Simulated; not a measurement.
# Ca2Ge: band edges against volume, part 2 of 3

How does the volume move the gap of Ca2Ge? The cell was relaxed beforehand at this level; its volume lies 7.1 % under that of the starting entry.

DFT LDA, scalar-relativistic, plane waves, PAW.

So far, gap on the ground-state mesh (eV): step 2 (tight relaxation) 0.450; step 3 (another volume, V/V0 1.06) 0.530; step 5 (effective masses, V/V0 1.06) 0.530.

## 6. Another volume, V/V0 1.03

The next volume of the series.

The cell differs from the one that the last finished run ended in (a 5.056 → 5.008 Å, b 5.056 → 5.008 Å, c 5.056 → 5.008 Å).

File input.yaml:

```yaml
crystal:
  lattice:
    - [0.0, 3.5410328859, 3.5410328859]
    - [3.5410328859, 0.0, 3.5410328859]
    - [3.5410328859, 3.5410328859, 0.0]
  atoms:
    - { symbol: Ca, position: [0.75, 0.75, 0.75] }
    - { symbol: Ca, position: [0.25, 0.25, 0.25] }
    - { symbol: Ge, position: [0.0, 0.0, 0.0] }
kpoints:
  mp_grid: { grid: [8, 8, 8] }
hamiltonian:
  xc: lda
scf:
  occupations: { method: gaussian, width: 0.02 }
output:
  forces: true
  stress: true
  eigenvalues: true
```

Launch:

```bash
dft run input.yaml --threads 4 --pin off --max-ram 8192MiB --backend cpu --events-out ev --progress --plain --runs-dir out
```

Numbers of over 12 decimals in the logs are rounded to 6 here.

The program printed:

```text
[...]
Crystal: 3 atoms, lattice volume = 88.801 Å³
Basis set: ecut = 420 eV, 1807 PW (Γ)
Bands: 21, of which v1, the nominal top of the filled ones, is band 17 counted from 1 (16 counted from 0)
Symmetry: 48 space group operations
[...]
k-points: 29 of 512
[...]
P = ⅓ Tr σ = -1.1478 GPa (-11.478 kbar)
--- Band table (eV; the first three rows and the last of 29) ---
  k-point 0: bands = [... 13 lower, -1.4829, 5.4647, 5.4647, 5.4647, 7.2497, 7.7306, 7.7306, 11.0394]
  k-point 1: bands = [... 13 lower, -1.4040, 5.0563, 5.5158, 5.5158, 7.7788, 7.7788, 7.8700, 10.4340]
  k-point 2: bands = [... 13 lower, -1.2031, 4.4727, 5.6424, 5.6424, 7.9341, 7.9341, 8.7952, 9.7757]
  k-point 28: bands = [... 13 lower, -0.7078, 4.6632, 4.6632, 5.6161, 7.0162, 8.4935, 8.4935, 9.3689]
[key lines of the parts left out:]
SCF converged after 6 iterations
Free energy (F): -7762.896822 eV
Fermi energy:    6.185141 eV
```

The job ended after 0.8 s (4 threads of Arm Neoverse V2, shared host; peak memory 0.38 GiB).

The run ends at a pressure of -1.15 GPa.

## 7. Band mesh and path, band mesh 10×10×10, V/V0 1.03

input.yaml, the sections that differ from step 6:

```yaml
kpoints:
  mp_grid: { grid: [8, 8, 8] }
  band_path:
    path:
      - [[0.0, 0.0, 0.0], [0.5, 0.0, 0.5], [0.625, 0.25, 0.625]]
      - [[0.375, 0.375, 0.75], [0.0, 0.0, 0.0], [0.5, 0.5, 0.5], [0.5, 0.25, 0.75], [0.5, 0.0, 0.5]]
    npoints: 8
scf:
  occupations: { method: gaussian, width: 0.01 }
  n_extra_bands: 9
output:
  eigenvalues: true
  boltztrap: { nscf_kmesh: [10, 10, 10] }
checkpoint:
  read: start.run
  write: ck
  compress: false
  write_wavefunctions: false
  write_every: 100000
# crystal, hamiltonian: as in step 6
```

The program printed:

```text
[...]
Crystal: 3 atoms, lattice volume = 88.801 Å³
Basis set: ecut = 420 eV, 1807 PW (Γ)
Bands: 26, of which v1, the nominal top of the filled ones, is band 17 counted from 1 (16 counted from 0)
Symmetry: 48 space group operations
[...]
k-points: 29 of 512
[...]
--- Band table (eV; the first three rows and the last of 29) ---
  k-point 0: bands = [... 13 lower, -1.4829, 5.4647, 5.4647, 5.4647, 7.2497, 7.7306, 7.7306, 11.0394, ... 5 higher]
  k-point 1: bands = [... 13 lower, -1.4040, 5.0563, 5.5158, 5.5158, 7.7788, 7.7788, 7.8700, 10.4340, ... 5 higher]
  k-point 2: bands = [... 13 lower, -1.2032, 4.4727, 5.6424, 5.6424, 7.9341, 7.9341, 8.7951, 9.7758, ... 5 higher]
  k-point 28: bands = [... 13 lower, -0.7078, 4.6632, 4.6632, 5.6161, 7.0162, 8.4935, 8.4935, 9.3689, ... 5 higher]
[key lines of the parts left out:]
SCF converged after 2 iterations
Free energy (F): -7762.896822 eV
Fermi energy:    6.184924 eV
```

Wall time 1.9 s (4 threads); peak memory 0.37 GiB; 6.7 s of CPU time.

## 8. Effective masses, V/V0 1.03

input.yaml, the sections that differ from step 7:

```yaml
kpoints:
  mp_grid: { grid: [8, 8, 8] }
output:
  eigenvalues: true
  eigenstates:
    kpoints:
      - [0.0, -0.5, -0.5]
      - [0.0, -0.495491417, -0.495491417]
      - [0.004508583, -0.5, -0.495491417]
      - [0.004508583, -0.495491417, -0.5]
      - [0.00318805, -0.49681195, -0.493623901]
      - [-0.00318805, -0.49681195, -0.5]
      - [0.00318805, -0.493623901, -0.49681195]
      - [-0.00318805, -0.5, -0.49681195]
      [... 151 more points cut here ...]
# crystal, hamiltonian, scf, checkpoint: as in step 7
```

The program printed:

```text
[...]
Crystal: 3 atoms, lattice volume = 88.801 Å³
Basis set: ecut = 420 eV, 1807 PW (Γ)
Bands: 26, of which v1, the nominal top of the filled ones, is band 17 counted from 1 (16 counted from 0)
Symmetry: 48 space group operations
[...]
k-points: 29 of 512
[...]
--- Band table (eV; the first three rows and the last of 29) ---
  k-point 0: bands = [... 13 lower, -1.4829, 5.4647, 5.4647, 5.4647, 7.2497, 7.7306, 7.7306, 11.0394, ... 5 higher]
  k-point 1: bands = [... 13 lower, -1.4040, 5.0563, 5.5158, 5.5158, 7.7788, 7.7788, 7.8700, 10.4340, ... 5 higher]
  k-point 2: bands = [... 13 lower, -1.2032, 4.4727, 5.6424, 5.6424, 7.9341, 7.9341, 8.7951, 9.7758, ... 5 higher]
  k-point 28: bands = [... 13 lower, -0.7078, 4.6632, 4.6632, 5.6161, 7.0162, 8.4935, 8.4935, 9.3689, ... 5 higher]
[key lines of the parts left out:]
SCF converged after 2 iterations
Free energy (F): -7762.896822 eV
Fermi energy:    6.184924 eV
```

It took 3.1 s on 4 threads; peak memory 0.42 GiB.

Principal masses from central differences at 0.008 and 0.03 1/Å; none where several bands meet, where no mass tensor could be fitted or where the gap at the point is too small for a parabola. Band extrema:

```
      band  point  k1    k2    k3  valleys in the zone  degeneracy  E - E_VBM (eV)  direct gap there (eV)  m1 (m_e)  m2 (m_e)  m3 (m_e)  DOS mass of one valley (m_e)  conductivity mass (m_e)  non-parabolicity (1/eV)
conduction      X   0  -0.5  -0.5                    3           1          0.4922                 0.4922     0.353     0.353     0.505                         0.398                    0.393                        -
conduction      Γ   0     0     0                    1           1           1.311                  1.785     0.177     0.177     0.177                         0.177                    0.177                        -
   valence      X   0  -0.5  -0.5                    3           2               0                 0.4922         -         -         -                             -                        -                        -
```

At V/V0 = 1.03 the gap is 0.49 eV, from X to X, against 0.53 eV (X to X) at 1.06.

## 9. Another volume, V/V0 0.97

The next volume of the series.

The cell differs from the one that the last finished run ended in (a 5.008 → 4.909 Å, b 5.008 → 4.909 Å, c 5.008 → 4.909 Å).

File input.yaml:

```yaml
crystal:
  lattice:
    - [0.0, 3.4708949003, 3.4708949003]
    - [3.4708949003, 0.0, 3.4708949003]
    - [3.4708949003, 3.4708949003, 0.0]
  atoms:
    - { symbol: Ca, position: [0.75, 0.75, 0.75] }
    - { symbol: Ca, position: [0.25, 0.25, 0.25] }
    - { symbol: Ge, position: [0.0, 0.0, 0.0] }
kpoints:
  mp_grid: { grid: [8, 8, 8] }
hamiltonian:
  xc: lda
scf:
  occupations: { method: gaussian, width: 0.02 }
output:
  forces: true
  stress: true
  eigenvalues: true
```

The program printed:

```text
[...]
Crystal: 3 atoms, lattice volume = 83.629 Å³
Basis set: ecut = 420 eV, 1639 PW (Γ)
Bands: 21, of which v1, the nominal top of the filled ones, is band 17 counted from 1 (16 counted from 0)
Symmetry: 48 space group operations
[...]
k-points: 29 of 512
[...]
P = ⅓ Tr σ = 1.3161 GPa (13.161 kbar)
--- Band table (eV; the first three rows and the last of 29) ---
  k-point 0: bands = [... 13 lower, -1.0692, 5.9145, 5.9145, 5.9145, 8.0132, 8.2559, 8.2559, 11.8169]
  k-point 1: bands = [... 13 lower, -0.9818, 5.5297, 5.9734, 5.9734, 8.3100, 8.3100, 8.6324, 11.1776]
  k-point 2: bands = [... 13 lower, -0.7590, 4.9563, 6.1210, 6.1210, 8.4821, 8.4821, 9.5875, 10.4855]
  k-point 28: bands = [... 13 lower, -0.2113, 5.1800, 5.1800, 6.1733, 7.5073, 9.1006, 9.1006, 10.0162]
[key lines of the parts left out:]
SCF converged after 6 iterations
Free energy (F): -7762.896093 eV
Fermi energy:    6.713554 eV
```

Elapsed: 0.77 s, on 4 threads; peak memory 0.37 GiB.

The run ends at a pressure of 1.32 GPa.

## 10. Band mesh and path, band mesh 10×10×10, V/V0 0.97

input.yaml, the sections that differ from step 9:

```yaml
kpoints:
  mp_grid: { grid: [8, 8, 8] }
  band_path:
    path:
      - [[0.0, 0.0, 0.0], [0.5, 0.0, 0.5], [0.625, 0.25, 0.625]]
      - [[0.375, 0.375, 0.75], [0.0, 0.0, 0.0], [0.5, 0.5, 0.5], [0.5, 0.25, 0.75], [0.5, 0.0, 0.5]]
    npoints: 8
scf:
  occupations: { method: gaussian, width: 0.01 }
  n_extra_bands: 9
output:
  eigenvalues: true
  boltztrap: { nscf_kmesh: [10, 10, 10] }
checkpoint:
  read: start.run
  write: ck
  compress: false
  write_wavefunctions: false
  write_every: 100000
# crystal, hamiltonian: as in step 9
```

The program printed:

```text
[...]
Crystal: 3 atoms, lattice volume = 83.629 Å³
Basis set: ecut = 420 eV, 1639 PW (Γ)
Bands: 26, of which v1, the nominal top of the filled ones, is band 17 counted from 1 (16 counted from 0)
Symmetry: 48 space group operations
[...]
k-points: 29 of 512
[...]
--- Band table (eV; the first three rows and the last of 29) ---
  k-point 0: bands = [... 13 lower, -1.0693, 5.9145, 5.9145, 5.9145, 8.0132, 8.2559, 8.2559, 11.8169, ... 5 higher]
  k-point 1: bands = [... 13 lower, -0.9818, 5.5296, 5.9734, 5.9734, 8.3100, 8.3100, 8.6324, 11.1776, ... 5 higher]
  k-point 2: bands = [... 13 lower, -0.7591, 4.9563, 6.1210, 6.1210, 8.4821, 8.4821, 9.5874, 10.4855, ... 5 higher]
  k-point 28: bands = [... 13 lower, -0.2114, 5.1800, 5.1800, 6.1733, 7.5073, 9.1006, 9.1006, 10.0162, ... 5 higher]
[key lines of the parts left out:]
SCF converged after 2 iterations
Free energy (F): -7762.896093 eV
Fermi energy:    6.713289 eV
```

Elapsed: 1.8 s, on 4 threads; peak memory 0.37 GiB; 6.4 s of CPU time.

## 11. Effective masses, V/V0 0.97

input.yaml, the sections that differ from step 10:

```yaml
kpoints:
  mp_grid: { grid: [8, 8, 8] }
output:
  eigenvalues: true
  eigenstates:
    kpoints:
      - [0.0, -0.5, -0.5]
      - [0.0, -0.495580719, -0.495580719]
      - [0.004419281, -0.5, -0.495580719]
      - [0.004419281, -0.495580719, -0.5]
      - [0.003124903, -0.496875097, -0.493750193]
      - [-0.003124903, -0.496875097, -0.5]
      - [0.003124903, -0.493750193, -0.496875097]
      - [-0.003124903, -0.5, -0.496875097]
      [... 98 more points cut here ...]
# crystal, hamiltonian, scf, checkpoint: as in step 10
```

The program printed:

```text
[...]
Crystal: 3 atoms, lattice volume = 83.629 Å³
Basis set: ecut = 420 eV, 1639 PW (Γ)
Bands: 26, of which v1, the nominal top of the filled ones, is band 17 counted from 1 (16 counted from 0)
Symmetry: 48 space group operations
[...]
k-points: 29 of 512
[...]
--- Band table (eV; the first three rows and the last of 29) ---
  k-point 0: bands = [... 13 lower, -1.0693, 5.9145, 5.9145, 5.9145, 8.0132, 8.2559, 8.2559, 11.8169, ... 5 higher]
  k-point 1: bands = [... 13 lower, -0.9818, 5.5296, 5.9734, 5.9734, 8.3100, 8.3100, 8.6324, 11.1776, ... 5 higher]
  k-point 2: bands = [... 13 lower, -0.7591, 4.9563, 6.1210, 6.1210, 8.4821, 8.4821, 9.5874, 10.4855, ... 5 higher]
  k-point 28: bands = [... 13 lower, -0.2114, 5.1800, 5.1800, 6.1733, 7.5073, 9.1006, 9.1006, 10.0162, ... 5 higher]
[key lines of the parts left out:]
SCF converged after 2 iterations
Free energy (F): -7762.896093 eV
Fermi energy:    6.713289 eV
```

Elapsed: 2.2 s, on 4 threads; peak memory 0.37 GiB.

Principal masses from central differences at 0.008 and 0.03 1/Å; none where several bands meet, where no mass tensor could be fitted or where the gap at the point is too small for a parabola. Band extrema:

```
      band  point  k1    k2    k3  valleys in the zone  degeneracy  E - E_VBM (eV)  direct gap there (eV)  m1 (m_e)  m2 (m_e)  m3 (m_e)  DOS mass of one valley (m_e)  conductivity mass (m_e)  non-parabolicity (1/eV)
conduction      X   0  -0.5  -0.5                    3           1          0.4039                 0.4039     0.326     0.326     0.488                         0.373                    0.367                        -
   valence      X   0  -0.5  -0.5                    3           2               0                 0.4039         -         -         -                             -                        -                        -
```

At V/V0 = 0.97 the gap is 0.40 eV, from X to X, against 0.49 eV (X to X) at 1.03.

## 12. Another volume, V/V0 0.94

The next volume of the series.

The cell differs from the one that the last finished run ended in (a 4.909 → 4.857 Å, b 4.909 → 4.857 Å, c 4.909 → 4.857 Å).

File input.yaml:

```yaml
crystal:
  lattice:
    - [0.0, 3.4347371156, 3.4347371156]
    - [3.4347371156, 0.0, 3.4347371156]
    - [3.4347371156, 3.4347371156, 0.0]
  atoms:
    - { symbol: Ca, position: [0.75, 0.75, 0.75] }
    - { symbol: Ca, position: [0.25, 0.25, 0.25] }
    - { symbol: Ge, position: [0.0, 0.0, 0.0] }
kpoints:
  mp_grid: { grid: [8, 8, 8] }
hamiltonian:
  xc: lda
scf:
  occupations: { method: gaussian, width: 0.02 }
output:
  forces: true
  stress: true
  eigenvalues: true
```

The program printed:

```text
[...]
Crystal: 3 atoms, lattice volume = 81.042 Å³
Basis set: ecut = 420 eV, 1591 PW (Γ)
Bands: 21, of which v1, the nominal top of the filled ones, is band 17 counted from 1 (16 counted from 0)
Symmetry: 48 space group operations
[...]
k-points: 29 of 512
[...]
P = ⅓ Tr σ = 2.8538 GPa (28.538 kbar)
--- Band table (eV; the first three rows and the last of 29) ---
  k-point 0: bands = [... 13 lower, -0.8422, 6.1592, 6.1592, 6.1592, 8.4277, 8.5398, 8.5398, 12.2382]
  k-point 1: bands = [... 13 lower, -0.7500, 5.7862, 6.2225, 6.2225, 8.5973, 8.5973, 9.0475, 11.5811]
  k-point 2: bands = [... 13 lower, -0.5151, 5.2204, 6.3819, 6.3819, 8.7791, 8.7791, 10.0144, 10.8752]
  k-point 28: bands = [... 13 lower, 0.0609, 5.4648, 5.4648, 6.4811, 7.7741, 9.4298, 9.4298, 10.3681]
[key lines of the parts left out:]
SCF converged after 6 iterations
Free energy (F): -7762.862748 eV
Fermi energy:    7.003809 eV
```

Run time: 0.76 s. Hardware: 4 threads; peak memory 0.37 GiB.

The run ends at a pressure of 2.85 GPa.

## 13. Band mesh and path, band mesh 10×10×10, V/V0 0.94

input.yaml, the sections that differ from step 12:

```yaml
kpoints:
  mp_grid: { grid: [8, 8, 8] }
  band_path:
    path:
      - [[0.0, 0.0, 0.0], [0.5, 0.0, 0.5], [0.625, 0.25, 0.625]]
      - [[0.375, 0.375, 0.75], [0.0, 0.0, 0.0], [0.5, 0.5, 0.5], [0.5, 0.25, 0.75], [0.5, 0.0, 0.5]]
    npoints: 8
scf:
  occupations: { method: gaussian, width: 0.01 }
  n_extra_bands: 9
output:
  eigenvalues: true
  boltztrap: { nscf_kmesh: [10, 10, 10] }
checkpoint:
  read: start.run
  write: ck
  compress: false
  write_wavefunctions: false
  write_every: 100000
# crystal, hamiltonian: as in step 12
```

The program printed:

```text
[...]
Crystal: 3 atoms, lattice volume = 81.042 Å³
Basis set: ecut = 420 eV, 1591 PW (Γ)
Bands: 26, of which v1, the nominal top of the filled ones, is band 17 counted from 1 (16 counted from 0)
Symmetry: 48 space group operations
[...]
k-points: 29 of 512
[...]
--- Band table (eV; the first three rows and the last of 29) ---
  k-point 0: bands = [... 13 lower, -0.8423, 6.1591, 6.1591, 6.1591, 8.4277, 8.5398, 8.5398, 12.2382, ... 5 higher]
  k-point 1: bands = [... 13 lower, -0.7501, 5.7862, 6.2225, 6.2225, 8.5973, 8.5973, 9.0475, 11.5811, ... 5 higher]
  k-point 2: bands = [... 13 lower, -0.5151, 5.2204, 6.3819, 6.3819, 8.7791, 8.7791, 10.0144, 10.8752, ... 5 higher]
  k-point 28: bands = [... 13 lower, 0.0608, 5.4648, 5.4648, 6.4811, 7.7741, 9.4298, 9.4298, 10.3681, ... 5 higher]
[key lines of the parts left out:]
SCF converged after 2 iterations
Free energy (F): -7762.862748 eV
Fermi energy:    7.003501 eV
```

It took 1.8 s on 4 threads; peak memory 0.36 GiB.

## 14. Effective masses, V/V0 0.94

input.yaml, the sections that differ from step 13:

```yaml
kpoints:
  mp_grid: { grid: [8, 8, 8] }
output:
  eigenvalues: true
  eigenstates:
    kpoints:
      - [0.0, -0.5, -0.5]
      - [0.0, -0.495626757, -0.495626757]
      - [0.004373243, -0.5, -0.495626757]
      - [0.004373243, -0.495626757, -0.5]
      - [0.00309235, -0.49690765, -0.4938153]
      - [-0.00309235, -0.49690765, -0.5]
      - [0.00309235, -0.4938153, -0.49690765]
      - [-0.00309235, -0.5, -0.49690765]
      [... 98 more points cut here ...]
# crystal, hamiltonian, scf, checkpoint: as in step 13
```

The program printed:

```text
[...]
Crystal: 3 atoms, lattice volume = 81.042 Å³
Basis set: ecut = 420 eV, 1591 PW (Γ)
Bands: 26, of which v1, the nominal top of the filled ones, is band 17 counted from 1 (16 counted from 0)
Symmetry: 48 space group operations
[...]
k-points: 29 of 512
[...]
--- Band table (eV; the first three rows and the last of 29) ---
  k-point 0: bands = [... 13 lower, -0.8423, 6.1591, 6.1591, 6.1591, 8.4277, 8.5398, 8.5398, 12.2382, ... 5 higher]
  k-point 1: bands = [... 13 lower, -0.7501, 5.7862, 6.2225, 6.2225, 8.5973, 8.5973, 9.0475, 11.5811, ... 5 higher]
  k-point 2: bands = [... 13 lower, -0.5151, 5.2204, 6.3819, 6.3819, 8.7791, 8.7791, 10.0144, 10.8752, ... 5 higher]
  k-point 28: bands = [... 13 lower, 0.0608, 5.4648, 5.4648, 6.4811, 7.7741, 9.4298, 9.4298, 10.3681, ... 5 higher]
[key lines of the parts left out:]
SCF converged after 2 iterations
Free energy (F): -7762.862748 eV
Fermi energy:    7.003501 eV
```

Wall time 2.2 s (4 threads); peak memory 0.37 GiB.

Principal masses from central differences at 0.008 and 0.03 1/Å; none where several bands meet, where no mass tensor could be fitted or where the gap at the point is too small for a parabola. Band extrema:

```
      band  point  k1    k2    k3  valleys in the zone  degeneracy  E - E_VBM (eV)  direct gap there (eV)  m1 (m_e)  m2 (m_e)  m3 (m_e)  DOS mass of one valley (m_e)  conductivity mass (m_e)  non-parabolicity (1/eV)
conduction      X   0  -0.5  -0.5                    3           1          0.3528                 0.3528     0.307     0.307     0.479                         0.356                    0.349                        -
   valence      X   0  -0.5  -0.5                    3           2               0                 0.3528         -         -         -                             -                        -                        -
```

At V/V0 = 0.94 the gap is 0.35 eV, from X to X, against 0.40 eV (X to X) at 0.97.

## 15. Another volume, V/V0 0.9

The next volume of the series.

The cell differs from the one that the last finished run ended in (a 4.857 → 4.788 Å, b 4.857 → 4.788 Å, c 4.857 → 4.788 Å).

File input.yaml:

```yaml
crystal:
  lattice:
    - [0.0, 3.3853095655, 3.3853095655]
    - [3.3853095655, 0.0, 3.3853095655]
    - [3.3853095655, 3.3853095655, 0.0]
  atoms:
    - { symbol: Ca, position: [0.75, 0.75, 0.75] }
    - { symbol: Ca, position: [0.25, 0.25, 0.25] }
    - { symbol: Ge, position: [0.0, 0.0, 0.0] }
kpoints:
  mp_grid: { grid: [8, 8, 8] }
hamiltonian:
  xc: lda
scf:
  occupations: { method: gaussian, width: 0.02 }
output:
  forces: true
  stress: true
  eigenvalues: true
  write_density: true
  write_potential: true
  elf: true
  volumetric_format: npy
```

The program printed:

```text
[...]
Crystal: 3 atoms, lattice volume = 77.593 Å³
Basis set: ecut = 420 eV, 1471 PW (Γ)
Bands: 21, of which v1, the nominal top of the filled ones, is band 17 counted from 1 (16 counted from 0)
Symmetry: 48 space group operations
[...]
k-points: 29 of 512
[...]
P = ⅓ Tr σ = 5.2988 GPa (52.988 kbar)
--- Band table (eV; the first three rows and the last of 29) ---
  k-point 0: bands = [... 13 lower, -0.5151, 6.5086, 6.5086, 6.5086, 8.9434, 8.9434, 9.0186, 12.8379]
  k-point 1: bands = [... 13 lower, -0.4160, 6.1519, 6.5784, 6.5784, 9.0060, 9.0060, 9.6403, 12.1562]
  k-point 2: bands = [... 13 lower, -0.1634, 5.5990, 6.7552, 6.7552, 9.2020, 9.2020, 10.6175, 11.4380]
  k-point 28: bands = [... 13 lower, 0.4525, 5.8760, 5.8760, 6.9265, 8.1552, 9.8989, 9.8989, 10.8709]
[key lines of the parts left out:]
SCF converged after 6 iterations
Free energy (F): -7762.775895 eV
Fermi energy:    7.421911 eV
```

The job ended after 0.89 s (4 threads; peak memory 0.37 GiB).

The run ends at a pressure of 5.30 GPa.

(Part 2 of 3 ends here.)

[Launcher and loader lines and one remark on files are left out of these logs.]

[Logs are printed without paths, hosts, clocks, repeated set-up lines and the standing remarks that a program may print on its own settings, such as how far it seeks lower states.]

[Hosts, paths, dates, database ids (printed as entryN), source tags and the programs' standing remarks are cut or masked in the printed files.]
